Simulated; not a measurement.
# MgI2 (model structure) sheet: optical absorption, part 2 of 2

Wanted: the polarisability per area and the absorbance of a MgI2 (model structure) sheet. The structure is a model built here, which may or may not match a known phase.

DFT, PBE, plane-wave PAW, default files, scalar-relativistic, independent-particle optical response without local fields.

So far. Step 3 (Ground state and bands): There is a gap, 3.65 eV on the path, so no carriers' term is needed.

## 4. Spectrum

The spectrum is a sum over vertical transitions between filled and empty bands at the fixed density, so many empty bands are needed.

This step: DFT, PBE, plane-wave PAW, default files, scalar-relativistic, independent-particle optical response without local fields.

File input.yaml:

```yaml
crystal:
  lattice:
    - [4.2008339643, 0.0, 0.0]
    - [2.1004169821, 3.6380289301, 0.0]
    - [0.0, 0.0, 18.35]
  atoms:
    - { symbol: I, position: [0.6666666667, 0.6666666667, 0.4086909954] }
    - { symbol: I, position: [0.3333333333, 0.3333333333, 0.5913090046] }
    - { symbol: Mg, position: [0.0, 0.0, 0.5] }
kpoints:
  mp_grid: { grid: [7, 7, 1] }
scf:
  occupations: { method: fixed }
hamiltonian:
  xc: pbe
  pseudopotentials: { kind: paw }
output:
  optics:
    e_range: [0, 20]
    de: 0.05
    sigma: 0.1
    nscf_kmesh: { grid: [15, 15, 1] }
    bands: { spectra_wanted_up_to: 20 }
```

Started as:

```sh
> dft run input.yaml --threads 4 --pin off --max-ram 8192MiB --backend cpu --events-out ev --progress --plain --runs-dir out
```

Numbers of over 12 decimals in the logs are rounded to 6 here.

Output:

```text
[...]
Crystal: 3 atoms, lattice volume = 280.439 Å³
Basis set: ecut = 420 eV, 5407 PW (Γ)
Bands: 27, of which v1, the nominal top of the filled ones, is band 22 counted from 1 (21 counted from 0)
Symmetry: 12 space group operations
[...]
k-points: 8 of 49
[...]
SCF iter   1: F=—  HF=-16952.815023 eV  |F-HF|=—  |Δ(HF+E_count)|=         —  Δρ=5.76e-4  dr2=1.77e-3  ethr=1.77e-3  ⟨swp⟩=6.5  Hψ=911  notcnv=0  defer=23
[...]
SCF iter   9: F=-16952.815398 eV  HF=-16952.815398 eV  |F-HF|=7.28e-12  |Δ(HF+E_count)|=    0.00e0  Δρ=3.49e-8  dr2=3.42e-12  ethr=1.00e-12  ⟨swp⟩=15.5  Hψ=1371  notcnv=0
SCF 1 converged in 9 iterations: F = -16952.815398 eV  dr2 = 3.42e-12
[...]
output.optics: what the bands over the 106 summed would add to eps1, eps2 and the energy-loss function is held between a lower and an upper bound (4 Lanczos steps). eps1, eps2 and their loss function (loss_summed_bands) are given on every row as the summed bands alone make them. Along an axis, on a row where the two bounds hold the loss function to about 1 % of the greater of itself and 0.5 % of |1/eps|, its cell (loss_completed) is given, with the completed eps1 and eps2 that it is formed of (a cell that is left empty reads nan in the table and null in the record). The two bounds hold it so along every axis on all 401 rows up to 20.000 eV. [rest of the remark cut]
SCF converged after 9 iterations
Free energy (F): -16952.815398 eV
[...]
Internal energy: -16952.815398 eV  (E = F + TS)
E sigma→0 (E₀):  -16952.815398 eV
Fermi energy:    -2.354255 eV
[...]
--- Band table (eV; the first three rows and the last of 8) ---
  k-point 0: bands = [... 18 lower, -2.6222, -2.6222, -2.3543, -2.3543, 1.6404, 2.5559, 3.7083, 3.7866, ... 1 higher]
  k-point 1: bands = [... 18 lower, -2.9416, -2.8403, -2.7993, -2.4048, 2.1921, 3.1223, 3.6611, 3.8480, ... 1 higher]
  k-point 2: bands = [... 18 lower, -3.6711, -3.2038, -2.8302, -2.5880, 1.9555, 3.1928, 3.8065, 4.4779, ... 1 higher]
  k-point 7: bands = [... 18 lower, -4.5002, -3.9560, -3.1872, -2.9087, 2.1006, 3.9278, 4.3746, 5.2440, ... 1 higher]
```

Run time: 13 s. Hardware: 4 threads of AMD EPYC 9R45, shared host; peak memory 1.4 GiB; 48 s of CPU time.

This step gave:

* static polarisability along x: 2.118 Å
* onset (0.5 % absorbance, or the direct gap if higher): 3.995 eV
* strongest absorbance peak: 7.278 eV
* peak absorbance: 21.80 %
* least direct gap on the mesh: 3.995 eV
* bands summed: 106
* spectra valid up to: 26.77 eV
* program's estimate of the k-sum error in Im epsilon: 0.08 %
* electrons in the f-sum: 26.75

The absorbance of the free sheet, E ∥ x or y has structure finer than the step of the table below, so its rows give means over 0.5 eV, whole bins alone (the curve runs from 0 to 20 eV). Peaks (eV: height): 5.25: 16.4, 5.90: 19.3, 7.30: 21.7, 7.95: 17.7.

Table of absorbance of the free sheet, E ∥ x or y by photon energy; means over each step:

```
photon energy (eV)  absorbance of the free sheet, E ∥ x or y (%)
               3.5                                        4.1e-5
               4.0                                          1.38
               4.5                                          3.35
               5.0                                          12.0
               5.5                                          11.7
               6.0                                          16.3
               6.5                                          15.7
               7.0                                          17.7
               7.5                                          16.9
               8.0                                          15.9
               8.5                                          11.5
               9.0                                          7.38
               9.5                                          6.27
              10.0                                          6.94
              10.5                                          6.62
              11.0                                          5.46
              11.5                                          4.13
              12.0                                          3.46
              12.5                                          3.60
              13.0                                          3.34
              13.5                                          2.54
              14.0                                          2.56
              14.5                                          2.65
              15.0                                          3.08
              15.5                                          2.54
              16.0                                          2.22
              16.5                                          2.05
              17.0                                          2.38
              17.5                                          2.02
              18.0                                          1.93
              18.5                                          1.83
              19.0                                          1.63
              19.5                                          1.43
```

The Im polarisability per area, E ∥ x or y has structure finer than the step of the table below, so its rows give means over 0.5 eV, whole bins alone (the curve runs from 0 to 20 eV). Peaks (eV: height): 5.25: 5.96, 5.90: 6.48, 7.25: 6.10, 7.95: 4.31.

The Im polarisability per area, E ∥ x or y by photon energy; means over each step:

| photon energy (eV) | Im polarisability per area, E ∥ x or y (Å) |
| --- | --- |
| 3.5 | 1.7e-5 |
| 4.0 | 0.543 |
| 4.5 | 1.21 |
| 5.0 | 4.33 |
| 5.5 | 3.87 |
| 6.0 | 5.20 |
| 6.5 | 4.55 |
| 7.0 | 4.88 |
| 7.5 | 4.38 |
| 8.0 | 3.75 |
| 8.5 | 2.43 |
| 9.0 | 1.41 |
| 9.5 | 1.11 |
| 10.0 | 1.17 |
| 10.5 | 1.06 |
| 11.0 | 0.829 |
| 11.5 | 0.590 |
| 12.0 | 0.470 |
| 12.5 | 0.470 |
| 13.0 | 0.418 |
| 13.5 | 0.305 |
| 14.0 | 0.295 |
| 14.5 | 0.295 |
| 15.0 | 0.333 |
| 15.5 | 0.265 |
| 16.0 | 0.223 |
| 16.5 | 0.199 |
| 17.0 | 0.225 |
| 17.5 | 0.185 |
| 18.0 | 0.172 |
| 18.5 | 0.158 |
| 19.0 | 0.137 |
| 19.5 | 0.117 |

The Re polarisability per area, E ∥ x or y by photon energy:

| photon energy (eV) | Re polarisability per area, E ∥ x or y (Å) |
| --- | --- |
| 0.0 | 2.12 |
| 0.5 | 2.13 |
| 1.0 | 2.17 |
| 1.5 | 2.24 |
| 2.0 | 2.36 |
| 2.5 | 2.53 |
| 3.0 | 2.79 |
| 3.5 | 3.23 |
| 4.0 | 4.48 |
| 4.5 | 4.61 |
| 5.0 | 4.89 |
| 5.5 | 2.18 |
| 6.0 | 0.929 |
| 6.5 | 0.810 |
| 7.0 | 0.861 |
| 7.5 | -2.10 |
| 8.0 | -2.02 |
| 8.5 | -2.43 |
| 9.0 | -2.13 |
| 9.5 | -1.27 |
| 10.0 | -1.05 |
| 10.5 | -1.12 |
| 11.0 | -1.38 |
| 11.5 | -1.18 |
| 12.0 | -0.954 |
| 12.5 | -0.809 |
| 13.0 | -0.802 |
| 13.5 | -0.761 |
| 14.0 | -0.606 |
| 14.5 | -0.549 |
| 15.0 | -0.574 |
| 15.5 | -0.577 |
| 16.0 | -0.506 |
| 16.5 | -0.470 |
| 17.0 | -0.395 |
| 17.5 | -0.443 |
| 18.0 | -0.403 |
| 18.5 | -0.409 |
| 19.0 | -0.373 |
| 19.5 | -0.345 |
| 20.0 | -0.337 |

## 5. Static response with local fields

A static field by perturbation theory: the induced potential is included, and the Born charges come with it.

This step: DFT, PBE, plane-wave PAW, default files, scalar-relativistic, static field response by perturbation theory with local fields.

input.yaml, the sections that differ from step 4:

```yaml
crystal:
  lattice:
    - [4.2008339643, 0.0, 0.0]
    - [2.1004169821, 3.6380289301, 0.0]
    - [0.0, 0.0, 18.35]
  atoms:
    - { symbol: I, position: [0.6666666667, 0.6666666667, 0.4086909954] }
    - { symbol: I, position: [0.3333333333, 0.3333333333, 0.5913090046] }
    - { symbol: Mg, position: [0.0, 0.0, 0.5] }
  periodic: [true, true, false]
dielectric: {}
# kpoints, scf, hamiltonian: as in step 4
# output: removed
```

Output:

```text
[...]
Warning: crystal.symmetry: narrowed to the stabiliser of the run's FFT grids — unitary ops 12 → 6. A dielectric: run reduces its k-points by its symmetry operations and, unless it solves one direction alone, fills in the field directions that it does not solve by them, which is exact only for operations that map its FFT grids onto themselves: under any other, a row that it fills in would bear another direction's share of the grids' error, or an atom's Born charges a like atom's. Excluded: 6 operations. The run can therefore solve more perturbations, solve them on more k-points, or both, and cost more. [rest of the remark cut]
[...]
Crystal: 3 atoms, lattice volume = 466.156 Å³
Basis set: ecut = 420 eV, 8975 PW (Γ), exchange–correlation on 60×60×432 points (8 copies of the dense FFT grid, shifted against one another)
Bands: 27, of which v1, the nominal top of the filled ones, is band 22 counted from 1 (21 counted from 0)
Symmetry: 12 space group operations
k-points: 16 of 49 (irreducible under 2 space group operations, time reversal used)
[...]
SCF iter   1: F=—  HF=-16952.816927 eV  |F-HF|=—  |Δ(HF+E_count)|=         —  Δρ=4.54e-4  dr2=2.18e-3  ethr=1.77e-3  ⟨swp⟩=9.3  Hψ=2465  notcnv=0  defer=44
[...]
SCF iter   8: F=-16952.815384 eV  HF=-16952.815384 eV  |F-HF|=3.20e-10  |Δ(HF+E_count)|=   4.89e-9  Δρ=4.84e-8  dr2=1.08e-11  ethr=1.00e-12  ⟨swp⟩=24.1  Hψ=3111  notcnv=0
SCF 1 converged in 8 iterations: F = -16952.815384 eV  dr2 = 1.08e-11
[...]
DFPT response loops at Γ: preconditioner auto → none (the input reference at scf.mixing.eps_inf says where Resta's filter doesn't serve); β = 0.50; Broyden in place of MSR1
── the response to a field inside a basis, on 8×8×1 k-points: an SCF that follows is theirs, and a resumed run solves both again ──
Bands: 23, of which v1, the nominal top of the filled ones, is band 22 counted from 1 (21 counted from 0)
k-points: 20 of 64 (irreducible under 2 space group operations, time reversal used)
[...]
Eigensolver: Dense (20 Hₖ)
SCF iter   1: F=—  HF=-16952.808494 eV  |F-HF|=—  |Δ(HF+E_count)|=         —  Δρ=2.80e-5  dr2=1.23e-6  ethr=1.00e-1
[...]
SCF iter   3: F=-16952.808497 eV  HF=-16952.808497 eV  |F-HF|=4.41e-8  |Δ(HF+E_count)|=   1.02e-6  Δρ=2.16e-6  dr2=6.90e-8  ethr=8.07e-10
SCF 1 converged in 3 iterations: F = -16952.808497 eV  dr2 = 6.90e-8
[...]
SCF converged after 8 iterations
Free energy (F): -16952.815384 eV
[...]
Internal energy: -16952.815384 eV  (E = F + TS)
E sigma→0 (E₀):  -16952.815384 eV
Fermi energy:    -6.460300 eV
[...]
--- Band table (eV; the first three rows and the last of 16) ---
  k-point 0: bands = [... 18 lower, -6.7283, -6.7283, -6.4603, -6.4603, -2.4655, -1.5503 (-1.5503°), -0.3935 (-0.3989°), -0.3346, ... 1 higher]
  k-point 1: bands = [... 18 lower, -7.0477, -6.9464, -6.9054, -6.5109, -1.9138, -0.9832 (-0.9832°), -0.4297 (-0.4303°), -0.3021, ... 1 higher]
  k-point 2: bands = [... 18 lower, -7.7772, -7.3098, -6.9362, -6.6940, -2.1506, -0.9131 (-0.9131°), -0.3021 (-0.3021°), 0.4036, ... 1 higher]
  k-point 15: bands = [... 18 lower, -8.6062, -8.0621, -7.2933, -7.0147, -2.0054, -0.1785, 0.2685, 1.1382, ... 1 higher]
  ° read free of the cell's end (the report's vacuum.weakly_bound_levels)
--- Dielectric response (ions clamped): 3 representative field directions + reference, inside a basis on a mesh of 64 k-points (Σ response iterations 18) ---
  ε∞ (high-frequency dielectric tensor):
        1.760995    -0.000000     0.000000
       -0.000000     1.760995    -0.000000
        0.000000    -0.000000     1.170168
  α∞ (the layer's polarisability for a field applied outside it; Å, Gaussian; ε∞ is over the cell's 30.502 Å):
        1.847146    -0.000000     0.000000
       -0.000000     1.847146    -0.000000
        0.000000    -0.000000     0.413045
  Born effective charges Z* (e; rows j = field, columns β = displacement):
    site 0:
        -1.26265   -0.00000   -0.00000
         0.00000   -1.26265   -0.00000
         0.00000   -0.00000   -0.20637
    site 1:
        -1.26265   -0.00000    0.00000
         0.00000   -1.26265   -0.00000
         0.00000   -0.00000   -0.20637
    site 2:
         2.52530    0.00000    0.00000
        -0.00000    2.52530    0.00000
        -0.00000    0.00000    0.41273
  Z* charge neutrality: 2.615e-3 e pre-enforcement
  solved inside a basis spanned on kpoints, on 8×8×1 k-points, its susceptibility summed on 12×12×1: ε∞ is read to err by 3.6e-3, Z* by 1.9e-2 e (field_mesh: kpoints solves on kpoints); Z* is corrected for what the basis lacks
```

Wall time 20 s (4 threads); peak memory 1.6 GiB; 72 s of CPU time.

This step gave:

- static polarisability along x: 1.847 Å

Polarisability per area with local fields (Å):

```
1.85 0.00 0.00
0.00 1.85 0.00
0.00 0.00 0.41
```

Diagonal elements. Born, by row:

```
atom  Z*xx (e)  Z*yy (e)  Z*zz (e)
  I1    -1.263    -1.263    -0.206
  I2    -1.263    -1.263    -0.206
 Mg3     2.525     2.525     0.413
```

The principal values of the polarisability per area with local fields are 0.41, 1.85 and 1.85 Å.

## 6. Results

| Item | Value |
| --- | --- |
| gap on the path | 3.65 eV |
| least direct gap on the path | 3.99 eV |
| static polarisability along x | 2.12 Å |
| onset (0.5 % absorbance, or the direct gap if higher) | 3.99 eV |
| strongest absorbance peak | 7.28 eV |
| peak absorbance | 21.8 % |
| static polarisability along x (static response with local fields) | 1.85 Å |

**Reading.** At this level (PBE, independent particles) the MgI2 sheet has a static in-plane polarisability of 2.12 Å (1.85 Å with local fields) and absorbs 0.0 % of green light at normal incidence. The gap is indirect (3.65 eV), so absorption without phonons can begin only at the direct gap of 3.99 eV. Lines 0.1 eV wide carry a tail of absorption under the direct gap, past the threshold already at 3.93 eV. In the base run the highest peak of the absorbance is 21.8 % of normally incident light, at 7.28 eV (E ∥ x, up to 20 eV). With local fields and the functional's kernel the static response is 1.85 against 2.12 for independent particles (-13 %). In the base spectrum excitons and phonon-assisted transitions are missing, and so are local fields; PBE gaps are as a rule too small, which pulls the onset down and the polarisability up. In the base run ε includes the program's bounded estimate of what the bands above those summed add. Spin-orbit coupling is left out although heavy atoms are present. In the base run the cell is 18.4 Å high, and the in-plane polarisability is (ε − 1) times that height over 4π; a run in another cell uses its own height.

[Logs are printed without paths, hosts, clocks, repeated set-up lines and the standing remarks that a program may print on its own settings, such as how far it seeks lower states.]

[Hosts, paths, dates, database ids (printed as entryN), source tags and the programs' standing remarks are cut or masked in the printed files.]
